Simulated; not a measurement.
# TlCl: valence-band photoemission, part 2 of 3

What would valence photoemission of TlCl look like, and what sets its shape?

DFT, PBE, plane-wave PAW, default files, scalar-relativistic (the session's first sound run).

So far: The starting structure; Self-consistent run, DOS and bands.

The database entry behind the starting cell differs from later determinations by our own check (0.1 to 0.3 % short, probably kX units), so it need not match the best structure at ambient conditions.

### Step 2. Self-consistent run, DOS and bands (continued)

ELF in the ac plane at fractional y = 0.000, with atoms of Tl within 0.2 Å of it. It is the smooth field of the valence electrons, not physical close to the nuclei.

Ten even steps from '0' (0.02) to '9' (0.43), each cell a mean:
```
01698510269940
35997410158984
99985200036899
99763000014689
76521000001356
22100000000012
00000000000000
11000000000011
55310000000245
88752000013578
99975100026899
57997300157996
01798510269951
30598510279930
```
Columns run along a (3.8 Å), rows up along c (3.8 Å). Atoms in or near the plane, at fractional coordinates: Tl at (0.00, 0.00).

Valence density in the ac plane at fractional y = 0.000, with atoms of Tl within 0.2 Å of it. It is the smooth field of the valence electrons, not physical close to the nuclei.

Values in e/Å³, 14 rows by 14 columns, each cell a mean:
```
6.8 5.2 2.7 1.1 0.4 0.1 0.1 0.0 0.1 0.2 0.5 1.4 3.4 5.7
4.0 3.1 1.7 0.7 0.3 0.1 0.1 0.0 0.1 0.1 0.4 0.9 2.2 3.4
1.6 1.3 0.8 0.4 0.2 0.1 0.0 0.0 0.0 0.1 0.2 0.5 0.9 1.4
0.6 0.5 0.3 0.2 0.1 0.0 0.0 0.0 0.0 0.1 0.1 0.2 0.4 0.5
0.2 0.2 0.1 0.1 0.1 0.0 0.0 0.0 0.0 0.0 0.1 0.1 0.1 0.2
0.1 0.1 0.1 0.0 0.0 0.0 0.0 0.0 0.0 0.0 0.0 0.0 0.1 0.1
0.0 0.0 0.0 0.0 0.0 0.0 0.0 0.0 0.0 0.0 0.0 0.0 0.0 0.0
0.1 0.1 0.0 0.0 0.0 0.0 0.0 0.0 0.0 0.0 0.0 0.0 0.1 0.1
0.1 0.1 0.1 0.1 0.0 0.0 0.0 0.0 0.0 0.0 0.0 0.1 0.1 0.1
0.4 0.4 0.2 0.1 0.1 0.0 0.0 0.0 0.0 0.1 0.1 0.2 0.3 0.4
1.2 1.0 0.6 0.3 0.1 0.1 0.0 0.0 0.0 0.1 0.2 0.4 0.7 1.1
3.1 2.4 1.3 0.6 0.2 0.1 0.0 0.0 0.1 0.1 0.3 0.8 1.7 2.7
6.1 4.7 2.4 1.0 0.4 0.1 0.1 0.0 0.1 0.2 0.5 1.3 3.1 5.2
8.3 6.1 3.1 1.2 0.4 0.1 0.1 0.0 0.1 0.2 0.6 1.6 4.0 6.8
```
Columns run along a (3.8 Å), rows up along c (3.8 Å). Atoms in or near the plane, at fractional coordinates: Tl at (0.00, 0.00).

Recipe: projected DOS times atomic cross section and asymmetry factor (linear light, 0° from the polarisation), occupied states only, Fermi edge at 300 K, a Lorentzian width of 0.2 eV growing by 0.05 eV per eV of binding energy, and a resolution of 0.1 eV. Curves are cut 10 eV under the photon energy, above any shell that the free atom's threshold puts out of reach, or at the lower edge of the window: 8.7 eV at 21.2 eV, 15.3 eV at 100 eV, 15.3 eV at 400 eV, 15.3 eV at 1486.7 eV and 15.3 eV at 9251.7 eV. Matrix elements of the solid and inelastic losses aren't modelled, nor non-dipole terms, which matter above 3 keV.

How the area divides among the shells (%):

| shell | 21.2 eV | 100 eV | 400 eV | 1486.7 eV | 9251.7 eV |
| --- | --- | --- | --- | --- | --- |
| Tl 6s | 1.7 | 0.5 | 3.4 | 2.5 | 9.4 |
| Tl 6p | 2.7 | 0.1 | 0.3 | 0.4 | 1.4 |
| Tl 5d | 0.0 | 72.8 | 33.0 | 84.1 | 80.7 |
| Cl 3s | 0.0 | 7.3 | 21.4 | 7.9 | 7.8 |
| Cl 3p | 95.7 | 19.2 | 41.8 | 5.1 | 0.6 |

Cross sections used, in Mb an electron:

| shell | 21.2 eV | 100 eV | 400 eV | 1486.7 eV | 9251.7 eV |
| --- | --- | --- | --- | --- | --- |
| Tl 6s | 0.21 | 0.013 | 0.0028 | 4.1e-4 | 1.7e-5 |
| Tl 6p | 0.60 | 0.0094 | 0.0011 | 1.9e-4 | 6.4e-6 |
| Tl 5d | - | 0.28 | 0.013 | 0.0032 | 3.7e-5 |
| Cl 3s | - | 0.13 | 0.016 | 0.0012 | 1.4e-5 |
| Cl 3p | 2.7 | 0.15 | 0.013 | 3.8e-4 | 8.2e-7 |

At this level the gap is 2.08 eV on the path.

### Step 3. With spin–orbit coupling

This step: DFT, PBE, plane-wave PAW, default files, with spin-orbit coupling.

Spin–orbit coupling splits and shifts levels of heavy atoms, so the bands are solved again with spinors.

Input file input.yaml:

```yaml
crystal:
  lattice:
    - [3.834, 0.0, 0.0]
    - [0.0, 3.834, 0.0]
    - [0.0, 0.0, 3.834]
  atoms:
    - { symbol: Tl, position: [0.0, 0.0, 0.0] }
    - { symbol: Cl, position: [0.5, 0.5, 0.5] }
kpoints:
  mp_grid: { grid: [8, 8, 8] }
  band_path:
    path:
      - [[0.0, 0.0, 0.0], [0.0, 0.5, 0.0], [0.5, 0.5, 0.0], [0.0, 0.0, 0.0], [0.5, 0.5, 0.5], [0.0, 0.5, 0.0]]
      - [[0.5, 0.5, 0.5], [0.5, 0.5, 0.0]]
    npoints: 15
scf:
  occupations: { method: fermi_dirac, width: 0.02 }
  n_extra_bands: 16
hamiltonian:
  xc: pbe
  pseudopotentials: { kind: paw_fr }
output:
  forces: true
  stress: true
  dos:
    projected: true
    de: 0.05
    e_range: [-28, 12]
    nscf_kmesh: { grid: [12, 12, 12] }
    method: { smearing: { sigma: 0.08, scheme: gaussian } }
  fatbands: true
magnetization:
  noncollinear: true
  spin_orbit: true
```

Run with:

```console
$ dft run input.yaml --threads 2 --pin off --max-ram 4096MiB --backend cpu --events-out ev --progress --plain --runs-dir out
```

Numbers of over 12 decimals in the logs are rounded to 6 here.

Log:

```text
[...]
non-collinear run that drives no moment, with spin-orbit: no starting moment large enough to seed its density (crystal.atoms[].spin), no starting occupations that ask for one, no magnetisation constraint and no magnetic field, so the semilocal B_xc is pinned to zero
Crystal: 2 atoms, lattice volume = 56.358 Å³
Basis set: ecut = 420 eV, 1141 PW (Γ), exchange–correlation on 54×54×54 points (8 copies of the dense FFT grid, shifted against one another)
Bands: 36, of which v1, the nominal top of the filled ones, is band 20 counted from 1 (19 counted from 0)
Symmetry: 48 space group operations + 48 with time reversal
[...]
k-points: 35 of 512
Projection manifold: j_resolved (fully-relativistic pseudo-atomic orbitals)
[...]
SCF iter   1: F=—  HF=-12561.861648 eV  |F-HF|=—  |Δ(HF+E_count)|=         —  Δρ=4.17e-2  dr2=1.78e0  dr2_m=0.00e0 (ungated)  ethr=3.10e-3  |M|=0.00e0 ∫|m|=0.00e0 μB  |m|>n=0.0e0 m-floor=0.0e0 τ_xc=0.0e0  β_m=0.30  ⟨swp⟩=7.1  Hψ=3218  notcnv=0  defer=136
[...]
SCF iter   7: F=-12561.262077 eV  HF=-12561.262077 eV  |F-HF|=7.09e-11  |Δ(HF+E_count)|=   5.97e-8  Δρ=1.76e-6  dr2=2.28e-9  dr2_m=0.00e0 (ungated)  ethr=5.00e-10  |M|=0.00e0 ∫|m|=0.00e0 μB  |m|>n=0.0e0 m-floor=0.0e0 τ_xc=0.0e0  ⟨swp⟩=12.0  Hψ=3655  notcnv=0
SCF 1 converged in 7 iterations: F = -12561.262077 eV  dr2 = 2.28e-9
[...]
NSCF: frozen V_eff on 92 k-points
[...]
SCF converged after 7 iterations
Magnetization: |M| = 0.0000 μB,  M = (+0.0000, +0.0000, +0.0000) μB
Absolute magnetization: 0.0000 μB (∫|m|)
  site 0: m = (+0.0000, +0.0000, +0.0000) μB, |m| = 0.0000 μB  (R = 1.37 Å)
  site 1: m = (+0.0000, +0.0000, +0.0000) μB, |m| = 0.0000 μB  (R = 1.37 Å)
Free energy (F): -12561.262077 eV
[...]
Internal energy: -12561.262077 eV  (E = F + TS)
E sigma→0 (E₀):  -12561.262077 eV
Fermi energy:    6.018816 eV
[...]
--- Stress (GPa, compression-positive) ---
        1.108623       0.000000       0.000000
        0.000000       1.108623       0.000000
        0.000000       0.000000       1.108623
  P = ⅓ Tr σ = 1.1086 GPa (11.086 kbar)
--- Band table (eV; the first three rows and the last of 35) ---
  k-point 0: bands = [... 16 lower, 3.7160, 3.7160, 3.7160, 3.7160, 11.4598, 11.4598, 13.0122, 13.0122, ... 12 higher]
  k-point 1: bands = [... 16 lower, 3.7743, 3.7743, 3.8255, 3.8255, 10.8257, 10.8257, 12.4403, 12.4403, ... 12 higher]
  k-point 2: bands = [... 16 lower, 3.9196, 3.9196, 4.1826, 4.1826, 9.3521, 9.3521, 11.7957, 11.7957, ... 12 higher]
  k-point 34: bands = [... 16 lower, 3.1923, 3.1923, 3.1923, 3.1923, 6.8084, 6.8084, 8.0971, 8.0971, ... 12 higher]
```

The job ended after 39 s (2 threads of Arm Neoverse V1, shared host; peak memory 0.46 GiB; 78 s of CPU time).

Numbers from this step:

```
free energy                  : -12561.2621 eV
Fermi energy                 : 6.019 eV
pressure                     : 1.109 GPa
gap on the k-mesh            : 1.601 eV
gap on the path              : 1.601 eV
least direct gap on the path : 1.900 eV
```

Electronic bands along the path, in eV, zero at the valence-band maximum; v1 is the highest filled band, c1 the lowest empty one:

```csv
point,v4,v3,v2,v1,c1,c2,c3,c4
Γ,-1.49,-1.49,-1.49,-1.49,6.25,6.25,7.80,7.80
0.47 of the way,-1.31,-1.31,-1.09,-1.09,4.36,4.36,6.67,6.67
X,-1.07,-1.07,0.00,0.00,1.90,1.90,5.92,5.92
0.53 of the way,-1.16,-1.16,-1.08,-1.08,3.36,3.36,5.27,5.27
M,-2.98,-2.98,-1.08,-1.08,4.21,4.21,5.22,5.22
0.47 of the way,-1.20,-1.20,-0.52,-0.52,3.69,3.69,5.44,5.44
Γ,-1.49,-1.49,-1.49,-1.49,6.25,6.25,7.80,7.80
0.47 of the way,-1.92,-1.92,-0.53,-0.53,4.10,4.10,5.44,5.44
R,-2.02,-2.02,-2.02,-2.02,1.60,1.60,2.89,2.89
0.53 of the way,-1.57,-1.57,-1.17,-1.17,3.25,3.25,4.36,4.36
X,-1.07,-1.07,0.00,0.00,1.90,1.90,5.92,5.92
jump to R,-2.02,-2.02,-2.02,-2.02,1.60,1.60,2.89,2.89
0.47 of the way,-2.52,-2.52,-1.64,-1.64,2.83,2.83,3.88,3.88
M,-2.98,-2.98,-1.08,-1.08,4.21,4.21,5.22,5.22
```

Of the projections kept (Tl s, Tl p, Tl d, Cl s, Cl p, not projected), the largest for each band there; the rest of the weight can lie on other orbitals:

| point | v4 | v3 | v2 | v1 | c1 | c2 | c3 | c4 |
| --- | --- | --- | --- | --- | --- | --- | --- | --- |
| Γ | Cl p 0.94 | Cl p 0.94 | Cl p 0.94 | Cl p 0.94 | Tl p 0.91 | Tl p 0.91 | not projected 1.00 | not projected 1.00 |
| X | Cl p 0.99 | Cl p 0.99 | Cl p 0.66 | Cl p 0.66 | Tl p 0.84 | Tl p 0.84 | Tl p 0.93 | Tl p 0.93 |
| M | Cl p 0.74 | Cl p 0.74 | Cl p 1.00 | Cl p 1.00 | Tl p 0.71 | Tl p 0.71 | Tl p 0.73 | Tl p 0.73 |
| Γ | Cl p 0.94 | Cl p 0.94 | Cl p 0.94 | Cl p 0.94 | Tl p 0.91 | Tl p 0.91 | not projected 1.00 | not projected 1.00 |
| R | Cl p 0.98 | Cl p 0.98 | Cl p 0.98 | Cl p 0.98 | Tl p 0.99 | Tl p 0.99 | Tl p 0.99 | Tl p 0.99 |
| X | Cl p 0.99 | Cl p 0.99 | Cl p 0.66 | Cl p 0.66 | Tl p 0.84 | Tl p 0.84 | Tl p 0.93 | Tl p 0.93 |

This run's widths, added to any smearing of the DOS itself: Gaussian 0.6 eV, Lorentzian 0.2 eV plus 0.08 an eV of depth. Intensity against binding energy, zero at the valence-band maximum; values in % of the maximum within 13 eV:

```
binding energy (eV)  21.2 eV  150 eV  1486.7 eV  5414.7 eV  5950 eV
                 -1     1.97    2.27      0.618      0.550    0.555
                  0     14.0    14.4       2.04       1.62     1.67
                  1     76.4    76.6       8.28       4.98     5.05
                  2     76.5    76.0       8.48       5.09     5.13
                  3     21.8    21.9       3.58       3.09     3.17
                  4     10.5    11.5       3.66       4.54     4.77
                  5     12.4    14.6       5.42       6.96     7.32
                  6     2.42    5.10       4.35       4.56     4.61
                  7    0.843    6.40       8.44       8.48     8.49
                  8        -    21.4       32.2       32.2     32.2
                  9        -    62.7       96.7       96.7     96.7
                 10        -    23.3       34.9       34.8     34.8
                 11        -    41.3       61.9       61.8     61.8
                 12        -    18.6       22.6       22.4     22.4
                 13        -    23.2       12.3       11.6     11.7
                 14        -    21.6       9.12       8.47     8.55
                 15        -    6.43       3.48       3.31     3.33
```

Maxima picked by a test of local sharpness, so broad peaks and shoulders can be missing; peaks within 0.45 eV of a curve's cut are left out. Valence peaks, by row:

| photon energy (eV) | binding energy (eV) | height (% of the maximum within 13 eV) | main shell | its share (%) |
| --- | --- | --- | --- | --- |
| 21.2 | 4.738 | 13.78 | Cl 3p | 77.68 |
| 21.2 | 1.438 | 100 | Cl 3p | 97.97 |
| 150 | 13.49 | 29.21 | Cl 3s | 88.85 |
| 150 | 11.04 | 41.6 | Tl 5d | 93.91 |
| 150 | 8.888 | 64.83 | Tl 5d | 97.56 |
| 150 | 4.738 | 15.68 | Cl 3p | 68.15 |
| 150 | 1.438 | 100 | Cl 3p | 97.74 |
| 1487 | 13.34 | 12.64 | Cl 3s | 58.11 |
| 1487 | 11.04 | 62.26 | Tl 5d | 98.89 |
| 1487 | 8.888 | 100 | Tl 5d | 99.67 |
| 1487 | 4.838 | 5.54 | Tl 5d | 39.35 |
| 1487 | 1.438 | 10.46 | Cl 3p | 79.4 |
| 5415 | 11.04 | 62.2 | Tl 5d | 99.01 |
| 5415 | 8.888 | 100 | Tl 5d | 99.7 |
| 5415 | 4.838 | 7.226 | Tl 6s | 58.52 |
| 5415 | 1.488 | 5.737 | Cl 3p | 43.14 |
| 5950 | 11.04 | 62.21 | Tl 5d | 98.99 |
| 5950 | 8.888 | 100 | Tl 5d | 99.69 |
| 5950 | 4.838 | 7.611 | Tl 6s | 60.53 |
| 5950 | 1.488 | 5.759 | Cl 3p | 40.16 |

Spectra as before, but with a recipe of its own (widths, and in some runs the light), which changes peak heights and what is resolved: Gaussian 0.6 eV, Lorentzian 0.2 eV plus 0.08 times the binding energy, unpolarised light, analyser at 45°, Fermi edge at 20 K; some photon energies differ too.

Side by side:

```csv
quantity,this run,base run,difference
gap on the path (eV),1.6012,2.0752,-0.474
least direct gap on the path (eV),1.8997,2.0752,-0.176
gap on the k-mesh (eV),1.6012,2.0752,-0.474
```

The two runs differ clearly in the gap on the path: 1.60 eV against 2.08 eV.

### Step 4. A hybrid functional

This step: DFT, PBE0, plane-wave PAW, default files, scalar-relativistic.

Exact exchange corrects much of the semilocal gap error, at a far higher cost.

Input file input.yaml:

```yaml
crystal:
  lattice:
    - [3.834, 0.0, 0.0]
    - [0.0, 3.834, 0.0]
    - [0.0, 0.0, 3.834]
  atoms:
    - { symbol: Tl, position: [0.0, 0.0, 0.0] }
    - { symbol: Cl, position: [0.5, 0.5, 0.5] }
kpoints:
  mp_grid: { grid: [6, 6, 6] }
scf:
  occupations: { method: fermi_dirac, width: 0.02 }
  n_extra_bands: 8
hamiltonian:
  xc: pbe0
  pseudopotentials: { kind: paw }
output:
  forces: true
  dos:
    projected: true
    de: 0.05
    e_range: [-28, 12]
    method: { smearing: { sigma: 0.15, scheme: gaussian } }
```

Log:

```text
[...]
Crystal: 2 atoms, lattice volume = 56.358 Å³
Basis set: ecut = 420 eV, 1141 PW (Γ), exchange–correlation on 54×54×54 points (8 copies of the dense FFT grid, shifted against one another)
Bands: 18, of which v1, the nominal top of the filled ones, is band 10 counted from 1 (9 counted from 0)
Symmetry: 48 space group operations
[...]
k-points: 20 of 216
[...]
SCF iter   1: F=—  HF=-12525.599011 eV  |F-HF|=—  |Δ(HF+E_count)|=         —  Δρ=1.34e-3  dr2=1.59e-3  ethr=1.77e-3  ⟨swp⟩=11.7  Hψ=1920  notcnv=0
[...]
SCF iter   2: F=-12525.598608 eV  HF=-12525.598737 eV  |F-HF|=1.29e-4  |Δ(HF+E_count)|=   2.74e-4  Δρ=4.54e-4  dr2=1.71e-4  ethr=7.97e-6  ⟨swp⟩=4.5  Hψ=1128  notcnv=0  defer=12
SCF 1 stopped early in 2 iterations: F = -12525.598608 eV  dr2 = 1.71e-4
[...]
Frozen-core exchange: fock
SCF iter   1: F=—  HF=-12526.993121 eV  |F-HF|=—  |Δ(HF+E_count)|=         —  Δρ=4.73e-3  dr2=1.46e-2  ethr=8.55e-6  ⟨swp⟩=7.5  Hψ=1695  notcnv=0
[...]
SCF iter   6: F=-12526.993653 eV  HF=-12526.993654 eV  |F-HF|=1.97e-7  |Δ(HF+E_count)|=   2.40e-6  Δρ=2.11e-5  dr2=1.73e-6  ethr=3.45e-8  ⟨swp⟩=3.1  Hψ=655  notcnv=0
SCF 2 stopped early in 6 iterations: F = -12526.993653 eV  dr2 = 1.73e-6
[...]
hybrid outer 1: dexx = +6.574e-3 eV, tail = 7.96e-6 eV
Frozen-core exchange: fock
SCF iter   1: F=—  HF=-12526.993526 eV  |F-HF|=—  |Δ(HF+E_count)|=         —  Δρ=4.97e-5  dr2=1.02e-6  ethr=1.99e-7  ⟨swp⟩=6.0  Hψ=1114  notcnv=0
[...]
SCF iter   2: F=-12526.993526 eV  HF=-12526.993526 eV  |F-HF|=1.40e-8  |Δ(HF+E_count)|=   3.84e-7  Δρ=1.48e-5  dr2=7.21e-8  ethr=4.34e-9  ⟨swp⟩=3.0  Hψ=691  notcnv=0
SCF 3 converged in 2 iterations: F = -12526.993526 eV  dr2 = 7.21e-8
  Residual-converged pass: ⟨swp⟩=3.0  Hψ=696  notcnv=0  max |occ|·‖R‖ = 6.6e-6 eV (tolerance 6.7e-6 eV)  dr2=7.13e-8  dr2_onsite=5.54e-9  max |Δocc| = 0.0e0
hybrid outer 2: dexx = +1.703e-7 eV, tail = 1.57e-7 eV, Δε = 2.41e-3 eV (about 3.63e-4 eV left of the loop's levels)
hybrid SCF converged: 2 outer / 8 inner (+2 warm-up), last move |dexx| = 1.70e-7 eV, tail = 1.57e-7 eV
Stability not checked: this state was not tested for a lower state beside it, because the functional holds exact exchange (a hybrid, or Hartree-Fock), whose exchange loop this test does not read (fock_operator; see scf.lower_state_search)
Free energy (F): -12526.993526 eV
Frozen-core exchange: fock
[...]
Internal energy: -12526.993526 eV  (E = F + TS)
E sigma→0 (E₀):  -12526.993526 eV
Fermi energy:    6.052171 eV
[...]
--- Band table (eV; the first three rows and the last of 20) ---
  k-point 0: bands = [... 6 lower, -0.4752, 2.3590, 2.3590, 2.3590, 13.7321, 13.7321, 14.0164, 14.0164, ... 4 higher]
  k-point 1: bands = [... 6 lower, -0.8216, 2.4698, 2.4698, 2.7104, 11.6205, 13.6556, 13.6556, 13.9098, ... 4 higher]
  k-point 2: bands = [... 6 lower, -1.4164, 2.7041, 2.7041, 3.5862, 9.1276, 12.9481, 12.9481, 14.3797, ... 4 higher]
  k-point 19: bands = [... 6 lower, 1.8035, 1.8035, 1.8035, 2.2835, 8.2828, 8.2828, 8.2828, 19.0927, ... 4 higher]
```

Elapsed: 16 s, on 2 threads; peak memory 1.9 GiB.

This step gave:

| Quantity | Value |
| --- | --- |
| free energy | -12526.9935 eV |
| Fermi energy | 6.052 eV |
| gap on the k-mesh | 3.478 eV |
| share of occupied states in no projected shell | 0.0015 of the occupied states in the window |

The two runs compared:

```csv
quantity,this run,base run,difference
gap on the k-mesh (eV),3.4781,2.0752,1.40
```

The two runs differ clearly in the gap on the k-mesh: 3.48 eV against 2.08 eV.

[end of part 2 of 3]

[Logs are printed without paths, hosts, clocks, repeated set-up lines and the standing remarks that a program may print on its own settings, such as how far it seeks lower states.]

[Hosts, paths, dates, database ids (printed as entryN), source tags and the programs' standing remarks are cut or masked in the printed files.]

[Maps of the electrostatic potential energy from the program leave out the sawtooth potential of an applied field or a dipole correction, so their vacuum need not be flat; work functions include it.]

[Peak lists hold at most the 14 tallest peaks of each spectrum; further lines can be left out.]
